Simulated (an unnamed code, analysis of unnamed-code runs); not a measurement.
### Core levels around Ti_i in K2TiF6 (P-3m1)

The cell holds 55 atoms: 12 K, 7 Ti and 36 F. Its edges and angles: a = 9.876 Å, b = 9.876 Å, c = 9.207 Å, α = 90.0°, β = 90.0°, γ = 120.0°. It derives from K2TiF6 (space group P-3m1). Nearest the centre at fractional (0.000, 1.000, 0.250): Ti55 at 0.01 Å, F10 at 1.95 Å, F18 at 1.95 Å, F13 at 1.95 Å, F25 at 1.96 Å, F19 at 1.96 Å, F24 at 1.96 Å, Ti34 at 2.53 Å. The cell carries charge +3.

- method: plane-wave PAW DFT, r2SCAN; single point of a charged defect supercell with a full core hole on one atom; PAW set soft_1 (and 1 further level or step)
- program: the unnamed code and analysis of the unnamed code runs 0.2.0
- settings of one run: cutoff 500 eV, 1×1×1 k-mesh, smearing width 0.01 eV, host energy dense -1162.48 eV/atom, host miss at planned k 0.0006507 eV/atom, planned k 1x1x1 Gamma-centred, hole atom 45, distance 3.727 Å, PAW set soft 1, cell from the host's, relaxed in a run of its own
- cost: 8 runs, 71 min in all on 4 threads of Arm Neoverse N1, shared host (the runs of this entry)
- notes: In doubt: warnings of the run leave room for a lower electronic state (unnamed code), so energies may not be the lowest and differences between runs may mislead. The cell carries charge +3 in a uniform background. The run is spin-polarised, with a total moment of 0.00 μB a cell (absolute 1.61). One k-point samples the zone, so gaps and level spacings can miss the band edges. The program’s warnings: stability check not made. Limits: sampling at the zone centre alone can move energies of charged and open-shell states by tenths of an eV or more in cells of this size; r2SCAN makes the gap too small and tends to spread out bound carriers.
- shift of F 1s on F10, 1.9 Å from the centre: +1.75 eV
- shift of Ti 2p on Ti55, 0.0 Å from the centre: -0.87 eV
- shift of F 1s on F46, 3.7 Å from the centre: +0.84 eV
- shift of Ti 2p on Ti34, 2.5 Å from the centre: -0.22 eV

The largest shift is +1.75 eV, on F10: a higher binding energy, as for an atom that has lost valence charge or screens less. Total-energy differences hold the final-state screening. The far atom is only some ångströms off, so it stands for the bulk roughly; holes see their images.

[Hosts, paths, dates, database ids (printed as entryN), source tags and the programs' standing remarks are cut or masked in the printed files.]
